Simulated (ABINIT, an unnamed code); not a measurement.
# AlAs (F-43m): G0W0 on several meshes in ABINIT

How does the mesh move the gap of AlAs (F-43m)?

Main program and level: ABINIT 10.8.3; PBE and many-body steps on it, plane waves.

This is a report of a sequence of runs, with most program output left out.

### Step 1. The structure

The structure is cubic, space group F-43m (No. 216). The conventional cell has a = 5.661 Å, b = 5.661 Å, c = 5.661 Å, α = 90.00°, β = 90.00°, γ = 90.00°. Nearest to Al lie 4 As at 2.45 Å. Nearest to As lie 4 Al at 2.45 Å. Farther neighbours are not listed.

The cell and positions come from the Crystallography Open Database and are kept as given unless a step says otherwise.

### Step 2. Empty states on the mesh, 6×6×6 mesh, 424 bands

This step: ABINIT 10.8.3; DFT, PBE, plane waves, norm-conserving pseudopotentials.

The sums over transitions need many empty states on a uniform mesh; this step solves for them.

The input, run.abi:

```
acell 3*1.0 Angstrom
rprim 
  0.000000000000 2.830400000000 2.830400000000
  2.830400000000 0.000000000000 2.830400000000
  2.830400000000 2.830400000000 -0.000000000000
ntypat 2
znucl 13 33
natom 2
typat 1 2
xred 
  0.000000000000 0.000000000000 0.000000000000
  0.250000000000 0.250000000000 0.250000000000
pp_dirpath "pseudos"
pseudos "Al.upf, As.upf"
ecut 38
ngkpt 6 6 6
nshiftk 1
shiftk 0 0 0
kptopt 1
chksymbreak 0
irdden 1
istwfk *1
nband 424
prtvol 0
optdriver 6
gwr_task "HDIAGO"
paral_kgb 0
occopt 1
indata_prefix "in"
outdata_prefix "out"
tmpdata_prefix "tmp"
```

The run is started by

```
OMP_NUM_THREADS=1 mpirun -n 4 abinit run.abi > log
```

Wall time 2.2 min (4 MPI ranks of Arm Neoverse V1, shared host); peak memory 2.8 GiB; 8.6 min of CPU time.

This step gave:

```
gap                                                           : 1.436 eV
k of the valence top                                          : 0, 0, 0
k of the conduction bottom                                    : 0.5, 0.5, 0
least direct gap                                              : 2.045 eV
k points computed                                             : 16
lowest point of the top converged band, above the valence top : 236.7813 eV
```

On this mesh the gap is 1.436 eV.

The density comes from a self-consistent run that is not shown.

### Step 3. Screening, 6×6×6 mesh, 175 bands, screening to 212.2 eV

The RPA dielectric matrix is built and inverted for each q.

This step: RPA screening on PBE, plane waves, norm-conserving pseudopotentials.

Edit run.abi of step 2 so:

```diff
@@ -20,10 +20,11 @@
 chksymbreak 0
-irdden 1
 istwfk *1
-nband 424
-prtvol 0
-optdriver 6
-gwr_task "HDIAGO"
-paral_kgb 0
 occopt 1
+irdwfk 1
+optdriver 3
+nband 175
+ecuteps 7.8
+inclvkb 2
+awtr 1
+symchi 1
 indata_prefix "in"
```

Wall time 5.3 min (4 MPI ranks); peak memory 2.3 GiB.

This step gave:

- ε∞ with local fields, on this mesh, along the program's q direction: 10.14
- the same without local fields: 11.50
- plasma frequency: 23.39 eV
- plane waves in the screening matrix: 331

Local fields lower ε∞ by 12 %.

### Step 4. 6×6×6

The self-energy is evaluated for the states that the input lists, and the levels follow from it, in one-shot runs by the linearised quasiparticle equation.

This step: G0W0 on PBE, plane waves, norm-conserving pseudopotentials.

Edit run.abi of step 3 so:

```diff
@@ -23,8 +23,17 @@
 irdwfk 1
-optdriver 3
+optdriver 4
 nband 175
+gwcalctyp 0
+ecutsigx 38
+symsigma 1
+nkptgw 2
+kptgw 
+  0.0000000000 0.0000000000 0.0000000000
+  0.5000000000 0.5000000000 0.0000000000
+bdgw 
+  7 13
+  8 11
 ecuteps 7.8
-inclvkb 2
-awtr 1
-symchi 1
+irdscr 1
+ppmodel 1
 indata_prefix "in"
```

Elapsed: 57 s, on 4 MPI ranks; peak memory 2.4 GiB.

Numbers from this step:

* G0W0 gap on the points computed: 2.517 eV
* starting gap on the mesh: 1.436 eV
* k of the valence top: 0, 0, 0
* k of the conduction bottom: 0.5, 0.5, 0
* Z at the valence top: 0.782
* Z at the conduction bottom: 0.8
* least direct G0W0 gap on the computed points: 3.101 eV

The gap on the mesh goes from 1.44 eV to 2.52 eV, a correction of +1.08 eV.

### Step 5. Empty states on the mesh, 4×4×4 mesh, 183 bands

This step: DFT, PBE, plane waves, norm-conserving pseudopotentials.

Edit run.abi of step 4 so:

```diff
@@ -15,3 +15,3 @@
 ecut 38
-ngkpt 6 6 6
+ngkpt 4 4 4
 nshiftk 1
@@ -20,20 +20,10 @@
 chksymbreak 0
+irdden 1
 istwfk *1
+nband 183
+prtvol 0
+optdriver 6
+gwr_task "HDIAGO"
+paral_kgb 0
 occopt 1
-irdwfk 1
-optdriver 4
-nband 175
-gwcalctyp 0
-ecutsigx 38
-symsigma 1
-nkptgw 2
-kptgw 
-  0.0000000000 0.0000000000 0.0000000000
-  0.5000000000 0.5000000000 0.0000000000
-bdgw 
-  7 13
-  8 11
-ecuteps 7.8
-irdscr 1
-ppmodel 1
 indata_prefix "in"
```

Wall time 66 s (4 MPI ranks); peak memory 2.9 GiB; 4.4 min of CPU time.

Numbers from this step:

```yaml
gap: 1.436 eV
k_of_the_valence_top: 0, 0, 0
k_of_the_conduction_bottom: 0.5, 0.5, 0
least_direct_gap: 2.045 eV
k_points_computed: 8
lowest_point_of_the_top_converged_band_above_the_valence_top: 126.7489 eV
```

On this mesh the gap is 1.436 eV.

### Step 6. Screening, 4×4×4 mesh, 175 bands, screening to 212.2 eV

This step: RPA screening on PBE, plane waves, norm-conserving pseudopotentials.

Edit run.abi of step 5 so:

```diff
@@ -20,10 +20,11 @@
 chksymbreak 0
-irdden 1
 istwfk *1
-nband 183
-prtvol 0
-optdriver 6
-gwr_task "HDIAGO"
-paral_kgb 0
 occopt 1
+irdwfk 1
+optdriver 3
+nband 175
+ecuteps 7.8
+inclvkb 2
+awtr 1
+symchi 1
 indata_prefix "in"
```

Wall time 48 s (4 MPI ranks); peak memory 1.2 GiB; 3.2 min of CPU time.

This step gave:

```yaml
eps_infinity_with_local_fields_on_this_mesh_along_the_program_s_q_direction: 14.28
the_same_without_local_fields: 16.02
plasma_frequency: 23.39 eV
plane_waves_in_the_screening_matrix: 331
```

### Step 7. 4×4×4

This step: G0W0 on PBE, plane waves, norm-conserving pseudopotentials.

Edit run.abi of step 6 so:

```diff
@@ -23,8 +23,17 @@
 irdwfk 1
-optdriver 3
+optdriver 4
 nband 175
+gwcalctyp 0
+ecutsigx 38
+symsigma 1
+nkptgw 2
+kptgw 
+  0.0000000000 0.0000000000 0.0000000000
+  0.5000000000 0.5000000000 0.0000000000
+bdgw 
+  7 13
+  8 11
 ecuteps 7.8
-inclvkb 2
-awtr 1
-symchi 1
+irdscr 1
+ppmodel 1
 indata_prefix "in"
```

Run time: 28 s. Hardware: 4 MPI ranks; peak memory 1.3 GiB.

Numbers from this step:

| Property | Result |
| --- | --- |
| G0W0 gap on the points computed | 2.500 eV |
| starting gap on the mesh | 1.436 eV |
| k of the valence top | 0, 0, 0 |
| k of the conduction bottom | 0.5, 0.5, 0 |
| Z at the valence top | 0.782 |
| Z at the conduction bottom | 0.801 |
| least direct G0W0 gap on the computed points | 3.103 eV |

Against G0W0 in ABINIT (6×6×6 mesh, 175 bands, screening to 212.2 eV, Godby-Needs plasmon pole), the gap moves by −0.017 eV.

### Step 8. The runs together

Times are wall times on 4 MPI ranks of Arm Neoverse V1, shared host, good to a factor of about two. A run's time includes the screening step that it read.

```csv
run,mesh,bands,screening cutoff (eV),DFT gap (eV),gap on the mesh (eV),direct (eV),ε∞ used,time
6×6×6,6×6×6,175,212.2,1.436,2.517,3.101,10.14,6.3 min
4×4×4,4×4×4,175,212.2,1.436,2.500,3.103,14.28,75 s
```

### Step 9. Summary of results

* 6×6×6: 2.517 eV
* 4×4×4: 2.500 eV
* known limits: not at the basis limit; exchange with frozen shells missing; no spin-orbit coupling; coarse k mesh

**Reading.** 4×4×4: −0.017 eV against 6×6×6. Bands and cutoff are finite, so the gap is not at the basis limit. The miss can reach some tenths of an eV and take either sign; the mesh is an error of its own. In the G0W0 runs levels were corrected at 2 k points alone, so a gap called «on the mesh» is the least over those, and an edge elsewhere would be missed. The norm-conserving file of at least one element keeps a d shell over frozen s and p shells of the same row. Exchange with those shells is missing from the self-energy, an error of 0.3 to 0.9 eV in cases checked, whose sign depends on which edge lies on those atoms. The many-body steps are scalar-relativistic: spin-orbit coupling is not in them.

[Paths, hosts, dates, memory and timing lines, banners, echoed tables and standing remarks are left out of the program output.]

[Logs are printed without paths, hosts, clocks, repeated set-up lines and the standing remarks that a program may print on its own settings, such as how far it seeks lower states.]

[Runs of the session that timed out or met a known fault of the program may be left out.]

[Hosts, paths, dates, database ids (printed as entryN), source tags and the programs' standing remarks are cut or masked in the printed files.]

[G0W0 gaps are taken among the corrected bands and points alone; a level outside them can change the order at an edge.]

[Where the unnamed code stands beside ABINIT at settings called matched, ABINIT's density can come from a denser mesh and the files from another edition; pairs whose starting gaps differed by over 0.03 eV were left out, so agreement reads better than it is.]
